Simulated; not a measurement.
# H_i (8-fold void) (−1) in a 72-atom cell of SiO2 (P3_121)

Aim: the structure, spin and electronic states of H_i (8-fold void) in SiO2 (P3_121) with charge −1. The model is a cell of 72 host atoms with 1 H put in.

Main program and level: unnamed code; plane-wave PAW DFT, r2SCAN; relaxation and single points of a defect supercell at fixed charge in a uniform background.

## (1) Set-up

The cell holds 73 atoms: 24 Si, 48 O and 1 H. Cell: a = 9.842 Å, b = 9.842 Å, c = 10.833 Å, α = 90.0°, β = 90.0°, γ = 120.0°. It derives from SiO2 (space group P3_121). Nearest the centre at fractional (1.000, 0.173, 0.083): H73 at 0.00 Å, O54 at 2.26 Å, O6 at 2.26 Å, O59 at 2.27 Å, O7 at 2.27 Å, O13 at 2.39 Å, O44 at 2.39 Å, Si1 at 2.47 Å. The cell carries charge −1.

Screening for the image-charge correction: ε∞ = (2.49, 2.49, 2.52), ε0 = (4.64, 4.64, 4.86), computed on the host (DFPT, PBEsol, on the r2SCAN cell), and a cell off the functional's own equilibrium shifts the ionic part.

The cell's shortest repeat is 9.8 Å.

## (2) Geometry, r2SCAN

Random displacements of about 0.05 Å break the site symmetry at the start, so that the relaxation can reach a distorted minimum if there is one. Forces are taken at one point at (¼, ¼, ¼). The cell holds 1 electron more than the neutral one, with a uniform background that keeps it neutral on the whole.

File qm1.relax/input.yaml:

```yaml
crystal:
  lattice:
    - [9.84220413, 0.0, 0.0]
    - [-4.92110207, 8.52359881, 0.0]
    - [0.0, 0.0, 10.83306953]
  atoms:
    - { symbol: Si, position: [0.26551436, 0.26551436, 0.0] }
    - { symbol: Si, position: [0.0, 0.23448564, 0.33333333] }
    - { symbol: Si, position: [0.23448564, 0.0, 0.16666667] }
    - { symbol: O, position: [0.13451903, 0.2066065, 0.39229212] }
    - { symbol: O, position: [0.2933935, 0.42791253, 0.05895878] }
    - { symbol: O, position: [0.07208747, 0.36548097, 0.22562545] }
    - { symbol: O, position: [0.2066065, 0.13451903, 0.10770788] }
    - { symbol: O, position: [0.36548097, 0.07208747, 0.27437455] }
    - { symbol: O, position: [0.42791253, 0.2933935, 0.44104122] }
    - { symbol: Si, position: [0.26551436, 0.26551436, 0.5] }
    - { symbol: Si, position: [0.0, 0.23448564, 0.83333333] }
    - { symbol: Si, position: [0.23448564, 0.0, 0.66666667] }
    - { symbol: O, position: [0.13451903, 0.2066065, 0.89229212] }
    - { symbol: O, position: [0.2933935, 0.42791253, 0.55895878] }
    - { symbol: O, position: [0.07208747, 0.36548097, 0.72562545] }
    - { symbol: O, position: [0.2066065, 0.13451903, 0.60770788] }
    - { symbol: O, position: [0.36548097, 0.07208747, 0.77437455] }
    - { symbol: O, position: [0.42791253, 0.2933935, 0.94104122] }
    - { symbol: Si, position: [0.26551436, 0.76551436, 0.0] }
    - { symbol: Si, position: [0.0, 0.73448564, 0.33333333] }
    - { symbol: Si, position: [0.23448564, 0.5, 0.16666667] }
    - { symbol: O, position: [0.13451903, 0.7066065, 0.39229212] }
    - { symbol: O, position: [0.2933935, 0.92791253, 0.05895878] }
    - { symbol: O, position: [0.07208747, 0.86548097, 0.22562545] }
    - { symbol: O, position: [0.2066065, 0.63451903, 0.10770788] }
    - { symbol: O, position: [0.36548097, 0.57208747, 0.27437455] }
    - { symbol: O, position: [0.42791253, 0.7933935, 0.44104122] }
    - { symbol: Si, position: [0.26551436, 0.76551436, 0.5] }
    - { symbol: Si, position: [0.0, 0.73448564, 0.83333333] }
    - { symbol: Si, position: [0.23448564, 0.5, 0.66666667] }
    - { symbol: O, position: [0.13451903, 0.7066065, 0.89229212] }
    - { symbol: O, position: [0.2933935, 0.92791253, 0.55895878] }
    - { symbol: O, position: [0.07208747, 0.86548097, 0.72562545] }
    - { symbol: O, position: [0.2066065, 0.63451903, 0.60770788] }
    - { symbol: O, position: [0.36548097, 0.57208747, 0.77437455] }
    - { symbol: O, position: [0.42791253, 0.7933935, 0.94104122] }
    - { symbol: Si, position: [0.76551436, 0.26551436, 0.0] }
    - { symbol: Si, position: [0.5, 0.23448564, 0.33333333] }
    - { symbol: Si, position: [0.73448564, 0.0, 0.16666667] }
    - { symbol: O, position: [0.63451903, 0.2066065, 0.39229212] }
    - { symbol: O, position: [0.7933935, 0.42791253, 0.05895878] }
    - { symbol: O, position: [0.57208747, 0.36548097, 0.22562545] }
    - { symbol: O, position: [0.7066065, 0.13451903, 0.10770788] }
    - { symbol: O, position: [0.86548097, 0.07208747, 0.27437455] }
    - { symbol: O, position: [0.92791253, 0.2933935, 0.44104122] }
    - { symbol: Si, position: [0.76551436, 0.26551436, 0.5] }
    - { symbol: Si, position: [0.5, 0.23448564, 0.83333333] }
    - { symbol: Si, position: [0.73448564, 0.0, 0.66666667] }
    - { symbol: O, position: [0.63451903, 0.2066065, 0.89229212] }
    - { symbol: O, position: [0.7933935, 0.42791253, 0.55895878] }
    - { symbol: O, position: [0.57208747, 0.36548097, 0.72562545] }
    - { symbol: O, position: [0.7066065, 0.13451903, 0.60770788] }
    - { symbol: O, position: [0.86548097, 0.07208747, 0.77437455] }
    - { symbol: O, position: [0.92791253, 0.2933935, 0.94104122] }
    - { symbol: Si, position: [0.76551436, 0.76551436, 0.0] }
    - { symbol: Si, position: [0.5, 0.73448564, 0.33333333] }
    - { symbol: Si, position: [0.73448564, 0.5, 0.16666667] }
    - { symbol: O, position: [0.63451903, 0.7066065, 0.39229212] }
    - { symbol: O, position: [0.7933935, 0.92791253, 0.05895878] }
    - { symbol: O, position: [0.57208747, 0.86548097, 0.22562545] }
    - { symbol: O, position: [0.7066065, 0.63451903, 0.10770788] }
    - { symbol: O, position: [0.86548097, 0.57208747, 0.27437455] }
    - { symbol: O, position: [0.92791253, 0.7933935, 0.44104122] }
    - { symbol: Si, position: [0.76551436, 0.76551436, 0.5] }
    - { symbol: Si, position: [0.5, 0.73448564, 0.83333333] }
    - { symbol: Si, position: [0.73448564, 0.5, 0.66666667] }
    - { symbol: O, position: [0.63451903, 0.7066065, 0.89229212] }
    - { symbol: O, position: [0.7933935, 0.92791253, 0.55895878] }
    - { symbol: O, position: [0.57208747, 0.86548097, 0.72562545] }
    - { symbol: O, position: [0.7066065, 0.63451903, 0.60770788] }
    - { symbol: O, position: [0.86548097, 0.57208747, 0.77437455] }
    - { symbol: O, position: [0.92791253, 0.7933935, 0.94104122] }
    - { symbol: H, position: [1.0, 0.173454, 0.083333] }
  host:
    repeats: [2, 2, 2]
    atoms:
      - { symbol: Si, position: [0.53102872, 0.53102872, 0.0] }
      - { symbol: Si, position: [0.0, 0.46897128, 0.66666667] }
      # ... 7 more atoms of the perfect host
total_charge: -1
basis:
  ecutwfc: 500
  xc_grid: 2
hamiltonian:
  xc: r2scan
  pseudopotentials: { kind: paw, paw: { folder: soft_1 } }
kpoints:
  mp_grid: { grid: [1, 1, 1], shift: [0.25, 0.25, 0.25] }
scf:
  occupations: { method: fixed }
  max_iter: 100
output:
  forces: true
  charged_corrections:
    epsilon: [2.49, 2.49, 2.52]
    static_epsilon: [4.64, 4.64, 4.86]
    defect_position: [1.0, 0.173454, 0.083333]
relax:
  f_tol: 0.02
  max_steps: 80
  random_displacement: { amplitude: 0.05, seed: 4831 }
checkpoint:
  write: "../qm1.relax.run"
  compress: false
  write_wavefunctions: true
  write_every: 100000
```

Run with:

```
> dft run input.yaml --threads 4 --pin off --max-ram 15073MiB --backend cpu --events-out ev --progress --plain --runs-dir out
```

Numbers of over 12 decimals in the logs are rounded to 6 here.

The program printed:

```text
[... repeated set-up lines and file paths are left out, and long positions are rounded to six places ...]
Engine: dft, aarch64-unknown-linux-gnu
Pseudopotentials: kind: paw
Pseudopotential: Si, paw, valence charge 4, recommended cutoff 500 eV (meta_gga), soft_1/Si.paw
Pseudopotential: O, paw, valence charge 6, recommended cutoff 500 eV (meta_gga), soft_1/O.paw
Pseudopotential: H, paw, valence charge 1, recommended cutoff 500 eV (meta_gga), soft_1/H.paw
Functional definition: r2SCAN
  parameter k0 = 0.174
  parameter k1 = 0.065
  parameter a1 = 4.9479
  exchange = r2scan_x(k0 = k0, k1 = k1, a1 = a1)
  correlation = r2scan_c
Crystal: 73 atoms, lattice volume = 908.797 Å³
Basis set: ecut = 500 eV, 23025 PW (Γ), exchange–correlation on 144×144×160 points (8 copies of the dense FFT grid, shifted against one another)
Bands: 266, of which v1, the nominal top of the filled ones, is band 193 counted from 1 (192 counted from 0)
Symmetry: 1 space group operations
k-points: 1
Non-local potential: Si, projectors of the file, l = 0: 2, l = 1: 2, l = 2: 1
Non-local potential: O, projectors of the file, l = 0: 2, l = 1: 2, l = 2: 1
Non-local potential: H, projectors of the file, l = 0: 2, l = 1: 1
PAW form: soft (Blöchl's): semilocal exchange-correlation on the pseudo side does not see the compensation charge
PAW frozen core: Si, regenerated for the run's functional (the file was generated under x = pbe(κ = 0.804, μ = 0.219515), c = pbe(β = 0.066725))
PAW frozen core: O, regenerated for the run's functional (the file was generated under x = pbe(κ = 0.804, μ = 0.219515), c = pbe(β = 0.066725))
PAW one-centre angular grid: Si, 302 points (default); XC on 160 Gauss nodes
PAW one-centre angular grid: O, 302 points (default); XC on 160 Gauss nodes
PAW one-centre angular grid: H, 302 points (default); XC on 160 Gauss nodes
Initial density: superposition of atomic densities (chi_scale 0.1, normalization cell), built separately for each of the 2 bonded fragments (scf.initial_density.interfragment_charge_transfer: auto; true builds it for the cell as a whole; [...]
Initial wavefunctions: pseudopotential atomic-orbital guess
Functional: x = r2scan, c = r2scan; τ floored in thin density (d = 2e-4 eV/Å³)
SCF iter   1: F=—  HF=-42751.629067 eV  |F-HF|=—  |Δ(HF+E_count)|=         —  Δρ=1.27e-1  dr2=1.37e2  dr2_τ=1.61e1  ethr=3.10e-3  ⟨swp⟩=5.0  Hψ=870  notcnv=0  defer=70
preconditioner: auto → Resta (q_TF=auto, 2.365 Å⁻¹)  ε∞=2.9  [insulator: Δε(μ)=3.573 eV  Ē_g=15.223 eV  n_scr=212 (ndim 8)  ℏωp=21.0 eV  f_vac=0.003  ε∞_Penn≈2.9]
SCF iter   2: F=—  HF=-42721.154426 eV  |F-HF|=—  |Δ(HF+E_count)|=    3.05e1  Δρ=4.41e-2  dr2=1.03e1  dr2_τ=2.64e0  ethr=3.10e-3  ⟨swp⟩=3.0  Hψ=620  notcnv=0  defer=69
SCF iter   3: F=—  HF=-42723.815087 eV  |F-HF|=—  |Δ(HF+E_count)|=    2.66e0  Δρ=2.11e-2  dr2=2.29e0  dr2_τ=1.60e-1  ethr=2.67e-3  ⟨swp⟩=3.0  Hψ=203  notcnv=0  defer=71
SCF iter   4: F=—  HF=-42724.274069 eV  |F-HF|=—  |Δ(HF+E_count)|=   4.59e-1  Δρ=2.31e-3  dr2=3.80e-2  dr2_τ=4.80e-3  ethr=5.92e-4  ⟨swp⟩=4.0  Hψ=477  notcnv=0  defer=69
SCF iter   5: F=—  HF=-42724.294750 eV  |F-HF|=—  |Δ(HF+E_count)|=   2.07e-2  Δρ=9.31e-4  dr2=5.61e-3  dr2_τ=7.31e-4  ethr=9.85e-6  ⟨swp⟩=3.0  Hψ=395  notcnv=0  defer=71
SCF iter   6: F=—  HF=-42724.297400 eV  |F-HF|=—  |Δ(HF+E_count)|=   2.65e-3  Δρ=4.31e-4  dr2=1.23e-3  dr2_τ=1.51e-4  ethr=1.45e-6  ⟨swp⟩=2.0  Hψ=461  notcnv=0  defer=71
SCF iter   7: F=—  HF=-42724.297582 eV  |F-HF|=—  |Δ(HF+E_count)|=   1.82e-4  Δρ=6.35e-5  dr2=3.92e-5  dr2_τ=3.00e-6  ethr=3.19e-7  ⟨swp⟩=2.0  Hψ=357  notcnv=0  defer=71
SCF iter   8: F=-42724.297620 eV  HF=-42724.297622 eV  |F-HF|=2.30e-6  |Δ(HF+E_count)|=   3.99e-5  Δρ=3.10e-5  dr2=6.28e-6  dr2_τ=6.82e-7  ethr=2.59e-9  ⟨swp⟩=5.0  Hψ=994  notcnv=0
SCF 1 converged in 8 iterations: F = -42724.297620 eV  dr2 = 6.28e-6
  greatest PAW one-centre occupation: 0.876 electrons in one spin orbital (limit 2), on the O atom at site 6 (counted from 0), in its partial waves of l = 0
relax step   1: F+E_penalty+E_count = -42724.29761997 eV  Δ(F+E_penalty+E_count) = +0.000e0 eV  max|allowed force component| = 4.738e0 eV/Å  Δτ_max = 0.0000 Å  (8 SCF iters, dr2 threshold 1.00e-5 eV, accepted)
[... the SCF cycles and remarks between the steps are left out from here to the last step ...]
relax step   2: F+E_penalty+E_count = -42726.77544142 eV  Δ(F+E_penalty+E_count) = -2.478e0 eV  max|allowed force component| = 4.143e0 eV/Å  Δτ_max = 0.1949 Å  (6 SCF iters, dr2 threshold 1.00e-4 eV, accepted)
relax step   3: F+E_penalty+E_count = -42728.75349757 eV  Δ(F+E_penalty+E_count) = -1.978e0 eV  max|allowed force component| = 1.607e0 eV/Å  Δτ_max = 0.1988 Å  (6 SCF iters, dr2 threshold 1.00e-4 eV, accepted)
relax step   4: F+E_penalty+E_count = -42729.24993478 eV  Δ(F+E_penalty+E_count) = -4.964e-1 eV  max|allowed force component| = 5.223e-1 eV/Å  Δτ_max = 0.1461 Å  (6 SCF iters, dr2 threshold 1.00e-4 eV, accepted)
relax step   5: F+E_penalty+E_count = -42729.37831510 eV  Δ(F+E_penalty+E_count) = -1.284e-1 eV  max|allowed force component| = 6.187e-1 eV/Å  Δτ_max = 0.1930 Å  (6 SCF iters, dr2 threshold 2.88e-5 eV, accepted)
relax step   6: F+E_penalty+E_count = -42729.47498463 eV  Δ(F+E_penalty+E_count) = -9.667e-2 eV  max|allowed force component| = 8.558e-1 eV/Å  Δτ_max = 0.1983 Å  (6 SCF iters, dr2 threshold 4.04e-5 eV, accepted)
relax step   7: F+E_penalty+E_count = -42729.69563722 eV  Δ(F+E_penalty+E_count) = -2.207e-1 eV  max|allowed force component| = 1.286e0 eV/Å  Δτ_max = 0.1949 Å  (6 SCF iters, dr2 threshold 1.00e-4 eV, accepted)
relax step   8: F+E_penalty+E_count = -42729.68924716 eV  Δ(F+E_penalty+E_count) = +6.390e-3 eV  max|allowed force component| = 3.636e0 eV/Å  Δτ_max = 0.1939 Å  (6 SCF iters, dr2 threshold 1.00e-4 eV, rejected (line search))
relax step   9: F+E_penalty+E_count = -42730.00824582 eV  Δ(F+E_penalty+E_count) = -3.126e-1 eV  max|allowed force component| = 5.488e-1 eV/Å  Δτ_max = 0.0943 Å  (8 SCF iters, accepted)
relax step  10: F+E_penalty+E_count = -42730.14742032 eV  Δ(F+E_penalty+E_count) = -1.392e-1 eV  max|allowed force component| = 2.574e-1 eV/Å  Δτ_max = 0.1000 Å  (6 SCF iters, dr2 threshold 5.48e-5 eV, accepted)
relax step  11: F+E_penalty+E_count = -42730.21069814 eV  Δ(F+E_penalty+E_count) = -6.328e-2 eV  max|allowed force component| = 1.595e-1 eV/Å  Δτ_max = 0.1500 Å  (7 SCF iters, dr2 threshold 1.21e-5 eV, accepted)
relax step  12: F+E_penalty+E_count = -42730.22172321 eV  Δ(F+E_penalty+E_count) = -1.103e-2 eV  max|allowed force component| = 2.063e-1 eV/Å  Δτ_max = 0.2000 Å  (7 SCF iters, dr2 threshold 5.60e-6 eV, accepted)
relax step  13: F+E_penalty+E_count = -42730.22726137 eV  Δ(F+E_penalty+E_count) = -5.538e-3 eV  max|allowed force component| = 2.413e-1 eV/Å  Δτ_max = 0.0488 Å  (6 SCF iters, dr2 threshold 1.64e-5 eV, accepted)
relax step  14: F+E_penalty+E_count = -42730.23160183 eV  Δ(F+E_penalty+E_count) = -4.340e-3 eV  max|allowed force component| = 4.029e-2 eV/Å  Δτ_max = 0.0171 Å  (4 SCF iters, dr2 threshold 5.82e-5 eV, accepted)
relax step  15: F+E_penalty+E_count = -42730.23160957 eV  Δ(F+E_penalty+E_count) = -7.747e-6 eV  max|allowed force component| = 4.005e-2 eV/Å  Δτ_max = 0.0000 Å  (5 SCF iters, accepted)
relax step  16: F+E_penalty+E_count = -42730.23187710 eV  Δ(F+E_penalty+E_count) = -2.675e-4 eV  max|allowed force component| = 2.148e-2 eV/Å  Δτ_max = 0.0255 Å  (8 SCF iters, accepted)
relax step  17: F+E_penalty+E_count = -42730.23182738 eV  Δ(F+E_penalty+E_count) = +4.972e-5 eV  max|allowed force component| = 6.448e-2 eV/Å  Δτ_max = 0.0223 Å  (7 SCF iters, rejected (line search))
SCF iter   1: F=—  HF=-42730.231137 eV  |F-HF|=—  |Δ(HF+E_count)|=         —  Δρ=4.56e-4  dr2=1.31e-3  dr2_τ=8.79e-3  ethr=3.23e-6  ⟨swp⟩=5.0  Hψ=530  notcnv=0  defer=71
SCF iter   2: F=—  HF=-42730.231432 eV  |F-HF|=—  |Δ(HF+E_count)|=   2.94e-4  Δρ=2.58e-4  dr2=4.24e-4  dr2_τ=1.27e-5  ethr=3.40e-7  ⟨swp⟩=2.0  Hψ=433  notcnv=0  defer=71
SCF iter   3: F=—  HF=-42730.231360 eV  |F-HF|=—  |Δ(HF+E_count)|=   7.21e-5  Δρ=6.40e-5  dr2=2.09e-5  dr2_τ=4.98e-6  ethr=1.10e-7  ⟨swp⟩=3.0  Hψ=350  notcnv=0  defer=69
SCF iter   4: F=—  HF=-42730.232100 eV  |F-HF|=—  |Δ(HF+E_count)|=   7.40e-4  Δρ=2.51e-5  dr2=2.72e-6  dr2_τ=3.25e-7  ethr=5.41e-9  ⟨swp⟩=2.0  Hψ=354  notcnv=0  defer=69
SCF iter   5: F=—  HF=-42730.232101 eV  |F-HF|=—  |Δ(HF+E_count)|=   1.56e-6  Δρ=8.66e-6  dr2=5.11e-7  dr2_τ=8.42e-8  ethr=7.04e-10  ⟨swp⟩=2.0  Hψ=354  notcnv=0  defer=69
SCF iter   6: F=-42730.232101 eV  HF=-42730.232101 eV  |F-HF|=8.64e-9  |Δ(HF+E_count)|=   7.09e-8  Δρ=2.14e-6  dr2=3.08e-8  dr2_τ=2.45e-9  ethr=2.59e-11  ⟨swp⟩=5.0  Hψ=975  notcnv=0
SCF 18 converged in 6 iterations: F = -42730.232101 eV  dr2 = 3.08e-8
relax step  18: F+E_penalty+E_count = -42730.23210134 eV  Δ(F+E_penalty+E_count) = -2.242e-4 eV  max|allowed force component| = 8.333e-3 eV/Å  Δτ_max = 0.0112 Å  (6 SCF iters, accepted)
NSCF: frozen V_eff on 1 k-points
the band table was solved once a step of the walk had ended and its energy, with any forces and stress, was formed, with the checks that follow a solve (1464 applications of the Hamiltonian). They found nothing against the state; [...]
iter 1 solved again at ethr=7.99e-12 eV; its pass at ethr=3.10e-3 eV (dr2=3.08e-8 eV) is discarded
SCF iter   1: F=—  HF=-42730.232101 eV  |F-HF|=—  |Δ(HF+E_count)|=         —  Δρ=2.13e-6  dr2=3.08e-8  dr2_τ=2.45e-9  ethr=7.99e-12  ⟨swp⟩=1.0  Hψ=738  notcnv=0
SCF iter   2: F=-42730.232101 eV  HF=-42730.232101 eV  |F-HF|=4.37e-10  |Δ(HF+E_count)|=   2.28e-9  Δρ=9.83e-7  dr2=7.47e-9  dr2_τ=2.15e-10  ethr=7.98e-12  ⟨swp⟩=4.0  Hψ=711  notcnv=0
SCF 19 converged in 2 iterations: F = -42730.232101 eV  dr2 = 7.47e-9
NSCF: frozen V_eff on 1 k-points
the band table was solved once a step of the walk had ended and its energy, with any forces and stress, was formed, with the checks that follow a solve (933 applications of the Hamiltonian). They found nothing against the state; [...]
SCF converged after 2 iterations
Free energy (F): -42730.232101 eV
Harris-Foulkes:  -42730.232101 eV  (|F-HF|=4.37e-10)
Internal energy: -42730.232101 eV  (E = F + TS)
E sigma→0 (E₀):  -42730.232101 eV
Fermi energy:    4.333818 eV
--- Per-component energies (eV) ---
  E_band       = -1922.553533
  E_kinetic    = 9433.631616
  E_local      = -23456.085010  (includes V_loc(G=0)·N_el)
  E_nonlocal   = 2994.725131
  E_hartree    = 8619.748142
  E_xc         = -4741.804429
  E_vxc        = -6251.106206  (∫ρ·V_xc dr)
  E_paw        = -20406.824545  (= ΣΔE_a)
  E_vpaw       = -2273.414701  (= ΣTr[D̂ρ^β])
  E_aug_tail   = 0.013458  (compensation charges beyond the density's cutoff)
  E_vtau       = 390.185873  (kinetic-family band-sum trace: ∫τ·v_τ [+ j·A + Jᵃ·Aᵃ] dr)
  E_ewald      = -15170.268895
  E_core_change = -3.367568  (= ΣΔE_core)
  E_smearing   = -0.000000  (= −TS)
  E_closure    = 0.000000  (closes the sum)
  E_deformation_potential = -11.884444  (in the stress; not in F)
  Σ components = -42730.232101   (vs F -42730.232101, Δ=0.00e0)
--- Forces (eV/Å), atoms counted from 1 ---
  atom   1  Si    -0.00237242     0.00271295    -0.00235722
  atom   2  Si    -0.00076256    -0.00261776     0.00126390
  [... 2 atoms left out ...]
  atom   5  O      0.00146905     0.00170886    -0.00115824
  atom   6  O      0.00001032    -0.00027331    -0.00288791
  atom   7  O      0.00056543    -0.00137727     0.00033070
  [... 5 atoms left out ...]
  atom  13  O     -0.00065054    -0.00169656     0.00174435
  [... 25 atoms left out ...]
  atom  39  Si     0.00383533     0.00069290    -0.00131307
  [... 4 atoms left out ...]
  atom  44  O     -0.00008107     0.00042768    -0.00032289
  [... 9 atoms left out ...]
  atom  54  O      0.00335853    -0.00199450    -0.00025857
  [... 4 atoms left out ...]
  atom  59  O      0.00003591     0.00043052     0.00040692
  [... 13 atoms left out ...]
  atom  73  H     -0.00837937     0.00076046    -0.00334618
  max |Σ_I F_I| component: 2.35e-3 eV/Å
--- Charged-cell corrections in eV (Makov–Payne, q = -1.000 e, ε = [4.640, 4.640, 4.860]) ---
  F (periodic)     = -42730.232101  (uncorrected; the corrections below are reported, never added to it)
  E_corr1          = +0.447975  (monopole, q²α_M/2ε̄L, of the cell on which ε is isotropic)
  F Makov-Payne    = -42729.784127  (F + E_corr1; no measured alignment; for a localised charge, not one spread in a band: unchecked)
  no potential alignment in this run, which stands beside a crystal: run the host's input off dft write-host-input, and read the two finished runs by dft place-levels (neither reads a slab, a wire or a sheet, whose cell leaves a vacuum)
--- Band table (eV) ---
  k-point 0: bands = ["-18.2708", "-18.1066", "-18.0927", "-18.0497", [... 258 left out ...] "14.9786", "15.0208", "15.0696", "15.1231"]
--- Relaxed structure (18 steps of the walk, 16 accepted, 0 SCFs on fresh bases) ---
  F+E_penalty+E_count = -42730.23210134 eV   max|allowed force component| = 8.333e-3 eV/Å
  atoms:
    - { symbol: Si, position: [0.223094, 0.257463, 0.012287] }
    - { symbol: Si, position: [0.002192, 0.240567, 0.334547] }
    [... 2 atoms left out ...]
    - { symbol: O, position: [0.302006, 0.441955, 0.064838] }
    - { symbol: O, position: [0.074043, 0.383260, 0.237699] }
    - { symbol: O, position: [0.231918, 0.141570, 0.120714] }
    [... 5 atoms left out ...]
    - { symbol: O, position: [0.143332, 0.220104, 0.868440] }
    [... 25 atoms left out ...]
    - { symbol: Si, position: [0.739583, 0.005475, 0.163894] }
    [... 4 atoms left out ...]
    - { symbol: O, position: [0.869602, 0.080023, 0.271879] }
    [... 9 atoms left out ...]
    - { symbol: O, position: [0.917201, 0.298412, 0.919889] }
    [... 4 atoms left out ...]
    - { symbol: O, position: [0.787666, 0.920615, 0.059558] }
    [... 13 atoms left out ...]
    - { symbol: H, position: [1.061273, 0.210383, 0.062066] }
```

Wall time 5.1 min (4 threads of Arm Neoverse V1, shared host); peak memory 2.1 GiB; 20 min of CPU time.

[end of part 1 of 2]

[Logs are printed without paths, hosts, clocks, repeated set-up lines and the standing remarks that a program may print on its own settings, such as how far it seeks lower states.]

[Hosts, paths, dates, database ids (printed as entryN), source tags and the programs' standing remarks are cut or masked in the printed files.]

[A defect's name tells the site on which it was built; relaxed atoms can leave that site.]

[For some hosts the program warned that the k-mesh of the response run may be too coarse for force constants and the static dielectric constant; such warnings are not shown here.]
